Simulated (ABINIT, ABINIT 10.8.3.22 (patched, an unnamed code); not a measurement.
# A GW chain in ABINIT: AlGaN2 (P3m1)

How does a plane-wave GW calculation on AlGaN2 (P3m1) run from the first input to the gap?

Main program and level: ABINIT 10.8.3.22 (patched build); LDA and many-body steps on it, plane waves.

## Step 1: The structure

Symmetry: P3m1, No. 156, trigonal system. The conventional cell has a = 3.145 Å, b = 3.145 Å, c = 5.097 Å, α = 90.00°, β = 90.00°, γ = 120.00°. Nearest to Al lie 4 N at 1.89 to 1.90 Å. Ga has 4 N at 1.93 to 1.96 Å nearest. N has 3 Al at 1.90 Å and 1 Ga at 1.96 Å nearest. N has 1 Al at 1.89 Å and 3 Ga at 1.93 Å nearest. Farther neighbours and most contacts between anions are not listed.

The cell and positions are those that the Materials Project relaxed with its own functionals (PBE, PBE+U or r2SCAN), kept fixed.

## Step 2: Ground state

This step: ABINIT 10.8.3.22 (patched build); DFT, LDA, plane waves, norm-conserving pseudopotentials.

The ground-state density comes first.

run.abi reads:

```
acell 3*1.0 Angstrom
rprim 
  3.145282644058 -0.000000000015 0.000000000000
  -1.572641322016 2.723894671844 0.000000000000
  0.000000000000 0.000000000000 5.096893730000
ntypat 3
znucl 13 31 7
natom 4
typat 1 2 3 3
xred 
  0.000000000000 0.000000000000 0.999263770000
  0.666666666667 0.333333333333 0.497174210000
  0.666666666667 0.333333333333 0.111803640000
  0.000000000000 0.000000000000 0.628158390000
pp_dirpath "pseudos"
pseudos "Al.upf, Ga.upf, N.upf"
ecut 36
ngkpt 6 6 4
nshiftk 1
shiftk 0 0 0
kptopt 1
chksymbreak 0
nband 19
occopt 1
tolvrs 1e-10
nstep 60
prtwf 0
optforces 0
optstress 0
indata_prefix "in"
outdata_prefix "out"
tmpdata_prefix "tmp"
```

Started as:

```sh
$ abinit run.abi > log
```

Numbers of over 12 decimals in the logs are rounded to 6 here.

What it wrote:

```text
.Version 10.8.3.22 of ABINIT. v10.8.2 released Aug 2026.

 Symmetries : space group P3 m 1 (#156); Bravais hP (primitive hexag.)
================================================================================
 Values of the parameters that define the memory need of the present run
     intxc =       0    ionmov =       0      iscf =       7    lmnmax =       6
     lnmax =       6     mgfft =      54  mpssoang =       3    mqgrid =    3001
     natom =       4  nloc_mem =       1    nspden =       1   nspinor =       1
    nsppol =       1      nsym =       6    n1xccc =    2501    ntypat =       3
    occopt =       1   xclevel =       1
-    mband =          19        mffmem =           1         mkmem =          24
       mpw =        3066          nfft =       69984          nkpt =          24
================================================================================
  Rough estimation (10% accuracy) of disk space for files :
================================================================================

--------------------------------------------------------------------------------
------------- Echo of variables that govern the present computation ------------
--------------------------------------------------------------------------------
 -outvars: echo values of preprocessed input variables --------
            acell      1.8897261259E+00  1.8897261259E+00  1.8897261259E+00 Bohr

      chksymbreak           0
             ecut      3.60000000E+01 Hartree
-          fftalg         112

              ixc       -1012
              kpt      0.00000000E+00  0.00000000E+00  0.00000000E+00
                       1.66666667E-01  0.00000000E+00  0.00000000E+00
                       3.33333333E-01  0.00000000E+00  0.00000000E+00
                       5.00000000E-01  0.00000000E+00  0.00000000E+00
                       1.66666667E-01  1.66666667E-01  0.00000000E+00
                       3.33333333E-01  1.66666667E-01  0.00000000E+00
                       3.33333333E-01  3.33333333E-01  0.00000000E+00
                       0.00000000E+00  0.00000000E+00  2.50000000E-01
                       1.66666667E-01  0.00000000E+00  2.50000000E-01
   [... 13 further rows ...]
                       3.33333333E-01  1.66666667E-01  5.00000000E-01
                       3.33333333E-01  3.33333333E-01  5.00000000E-01
         kptrlatt        6    0    0      0    6    0      0    0    4
          kptrlen      3.56623367E+01
P           mkmem          24
            natom           4
            nband          19
            ngfft          36      36      54
             nkpt          24
            nstep          60
             nsym           6
           ntypat           3
              occ      2.000000  2.000000  2.000000  2.000000  2.000000  2.000000
                       2.000000  2.000000  2.000000  2.000000  2.000000  2.000000
                       2.000000  0.000000  0.000000  0.000000  0.000000  0.000000
                       0.000000
        optforces           0
        optstress           0
            prtwf           0
            rprim      3.1452826441E+00 -1.5000000000E-11  0.0000000000E+00
[...]
spgroup         156

           tolvrs      1.00000000E-10

             xred      0.0000000000E+00  0.0000000000E+00  9.9926377000E-01
[...]
znucl       13.00000   31.00000    7.00000

================================================================================

 chkinp: Checking input parameters for consistency.

================================================================================
== DATASET  1 ==================================================================
-   mpi_nproc: 1, omp_nthreads: -1 (-1 if OMP is not activated)

--- !DatasetInfo
iteration_state: {dtset: 1, }
dimensions: {natom: 4, nkpt: 24, mband: 19, nsppol: 1, nspinor: 1, nspden: 1, mpw: 3066, }
cutoff_energies: {ecut:  36.0, pawecutdg:  -1.0, }
electrons: {nelect:   2.60000000E+01, charge:   0.00000000E+00, occopt:   1.00000000E+00, tsmear:   1.00000000E-02, }

 Real(R)+Recip(G) space primitive vectors, cartesian coordinates (Bohr,Bohr^-1):
 R(1)=  5.9437228  0.0000000  0.0000000  G(1)=  0.1682447  0.0971361  0.0000000
 R(2)= -2.9718614  5.1474149  0.0000000  G(2)=  0.0000000  0.1942723  0.0000000
 R(3)=  0.0000000  0.0000000  9.6317332  G(3)=  0.0000000  0.0000000  0.1038235
 Unit cell volume ucvol=  2.9468102E+02 bohr^3
 Angles (23,13,12)=  9.00000000E+01  9.00000000E+01  1.20000000E+02 degrees

 getcut: wavevector=  0.0000  0.0000  0.0000  ngfft=  36  36  54
         ecut(hartree)=     36.000   => boxcut(ratio)=   2.07574

--- Pseudopotential description ------------------------------------------------
- Al Generated using ONCVPSP code by D. R. Hamann
- 13.00000   3.00000  180309                  znucl, zion, pspdat
12 -1012 2 -1 1854                            pspcod,pspxc,lmax,lloc,mmax
     nproj     2     2     2
  pspatm : epsatm=    0.57439143
         --- l  ekb(1:nproj) -->
[...]
pspatm: atomic psp has been read  and splines computed

- Ga Generated using ONCVPSP code by D. R. Hamann
- 31.00000  13.00000  180309                  znucl, zion, pspdat
12 -1012 2 -1 1858                            pspcod,pspxc,lmax,lloc,mmax
     nproj     2     2     2
  pspatm : epsatm=   24.58383104
         --- l  ekb(1:nproj) -->
[...]
pspatm: atomic psp has been read  and splines computed

- N Generated using ONCVPSP code by D. R. Hamann
-  7.00000   5.00000  180309                  znucl, zion, pspdat
12 -1012 1 -1 1058                            pspcod,pspxc,lmax,lloc,mmax
     nproj     2     2     0
  pspatm : epsatm=    5.30777321
         --- l  ekb(1:nproj) -->
[...]
pspatm: atomic psp has been read  and splines computed

   9.30117991E+02                                ecore*ucvol(ha*bohr**3)
--------------------------------------------------------------------------------

_setup2: Arith. and geom. avg. npw (full set) are    3041.521    3041.501

================================================================================

--- !BeginCycle
iteration_state: {dtset: 1, }
solver: {iscf: 7, nstep: 60, nline: 4, wfoptalg: 0, }
tolerances: {tolvrs: 1.00E-10, }

     iter   Etot(hartree)      deltaE(h)  residm     vres2
 ETOT  1  -98.321574550965    -9.832E+01 5.670E-01 1.997E+03
 ETOT  2  -99.191325458548    -8.698E-01 6.864E-02 1.807E+03
 ETOT  3  -99.611248018593    -4.199E-01 1.969E-02 3.525E+01
 ETOT  4  -99.614729932976    -3.482E-03 2.802E-02 1.032E+01
 ETOT  5  -99.615628148352    -8.982E-04 5.236E-03 1.037E+00
 ETOT  6  -99.615759516528    -1.314E-04 3.251E-03 1.091E-01
 ETOT  7  -99.615768562745    -9.046E-06 5.129E-04 4.672E-02
 ETOT  8  -99.615771301844    -2.739E-06 5.459E-04 3.574E-03
 ETOT  9  -99.615771604579    -3.027E-07 1.797E-04 1.488E-04
 ETOT 10  -99.615771617104    -1.253E-08 1.997E-04 1.566E-06
 ETOT 11  -99.615771617233    -1.288E-10 5.599E-05 4.408E-08
 ETOT 12  -99.615771617241    -8.043E-12 6.712E-05 4.347E-10
 ETOT 13  -99.615771617239     2.046E-12 1.732E-05 2.276E-11

 At SCF step   13       vres2   =  2.28E-11 < tolvrs=  1.00E-10 =>converged.

--- !ResultsGS
iteration_state: {dtset: 1, }
comment   : Summary of ground state results
lattice_vectors:
- [  5.9437228,  -0.0000000,   0.0000000, ]
- [ -2.9718614,   5.1474149,   0.0000000, ]
- [  0.0000000,   0.0000000,   9.6317332, ]
lattice_lengths: [   5.94372,    5.94372,    9.63173, ]
lattice_angles: [ 90.000,  90.000, 120.000, ] # degrees, (23, 13, 12)
lattice_volume:   2.9468102E+02
convergence: {deltae:  2.046E-12, res2:  2.276E-11, residm:  1.732E-05, diffor:  0.000E+00, }
etotal    :  -9.96157716E+01
entropy   :   0.00000000E+00
fermie    :   1.97749392E-01
cartesian_stress_tensor: null
pressure_GPa: null
xred      :
- [  0.0000E+00,   0.0000E+00,   9.9926E-01, Al]
- [  6.6667E-01,   3.3333E-01,   4.9717E-01, Ga]
- [  6.6667E-01,   3.3333E-01,   1.1180E-01,  N]
- [  0.0000E+00,   0.0000E+00,   6.2816E-01,  N]
cartesian_forces: null
force_length_stats: {min: null, max: null, mean: null, }

 Integrated electronic density in atomic spheres:
 ------------------------------------------------
 Atom  Sphere_radius  Integrated_density
[...]
================================================================================

 ----iterations are completed or convergence reached----

 Mean square residual over all n,k,spin=   87.956E-09; max=  17.319E-06
 reduced coordinates (array xred) for    4 atoms
       0.000000000000      0.000000000000      0.999263770000
       0.666666666667      0.333333333333      0.497174210000
       0.666666666667      0.333333333333      0.111803640000
       0.000000000000      0.000000000000      0.628158390000
 rms dE/dt=  0.0000E+00; max dE/dt=  0.0000E+00; dE/dt below (all hartree)
    1       0.000000000000      0.000000000000      0.000000000000
    2       0.000000000000      0.000000000000      0.000000000000
    3       0.000000000000      0.000000000000      0.000000000000
    4       0.000000000000      0.000000000000      0.000000000000

 cartesian coordinates (angstrom) at end:
    1      0.000000     0.000000     5.093141
    2      1.572641     0.907965     2.534044
    3      1.572641     0.907965     0.569851
    4      0.000000     0.000000     3.201657
 length scales=  1.889726125908  1.889726125908  1.889726125908 bohr
              =  1.000000000000  1.000000000000  1.000000000000 angstroms
 prteigrs : about to open file out_EIG
 Fermi (or HOMO) energy (hartree) =   0.19775   Average Vxc (hartree)=  -0.42719
 Eigenvalues (hartree) for nkpt=  24  k points:
 kpt#   1, nband= 19, wtk=  0.00694, kpt=  0.0000  0.0000  0.0000 (reduced coord)
  -0.37211   -0.32898   -0.29329   -0.29329   -0.28342   -0.28342   -0.24748   -0.04649
   0.15754    0.15754    0.19356    0.19775    0.19775    0.30510    0.39925    0.54992
   0.58010    0.58010    0.62871
 prteigrs : prtvol=0 or 1, do not print more k-points.

--- !EnergyTerms
iteration_state     : {dtset: 1, }
comment             : Components of total free energy in Hartree
kinetic             :  7.81519700605981E+01
hartree             :  3.13544589930349E+01
xc                  : -2.79130213179606E+01
Ewald energy        : -6.20261153337129E+01
psp_core            :  3.15635523613426E+00
local_psp           : -8.22883533729018E+01
non_local_psp       : -4.00510658824308E+01
total_energy        : -9.96157716172389E+01
total_energy_eV     : -2.71068323766812E+03
band_energy         : -2.97128092137858E+00

== END DATASET(S) ==============================================================
================================================================================

 -outvars: echo values of variables after computation  --------
           etotal     -9.9615771617E+01
            nband          19
             nkpt          24
          spgroup         156
 [... the other variables as echoed above ...]

 Calculation completed.
```

Elapsed: 89 s, on 1 MPI rank of Arm Neoverse N1, shared host; peak memory 0.09 GiB.

This step gave:

```
total energy               : -2710.6832 eV
gap                        : 2.921 eV
k of the valence top       : 0, 0, 0
k of the conduction bottom : 0, 0, 0
least direct gap           : 2.921 eV
```

The gap is direct, at Γ.

(Continued in part 2 of 3.)

[Paths, hosts, dates, memory and timing lines, banners, echoed tables and standing remarks are left out of the program output.]

[Logs are printed without paths, hosts, clocks, repeated set-up lines and the standing remarks that a program may print on its own settings, such as how far it seeks lower states.]

[Runs of the session that timed out or met a known fault of the program may be left out.]

[Hosts, paths, dates, database ids (printed as entryN), source tags and the programs' standing remarks are cut or masked in the printed files.]

[G0W0 gaps are taken among the corrected bands and points alone; a level outside them can change the order at an edge.]

[Where the unnamed code stands beside ABINIT at settings called matched, ABINIT's density can come from a denser mesh and the files from another edition; pairs whose starting gaps differed by over 0.03 eV were left out, so agreement reads better than it is.]
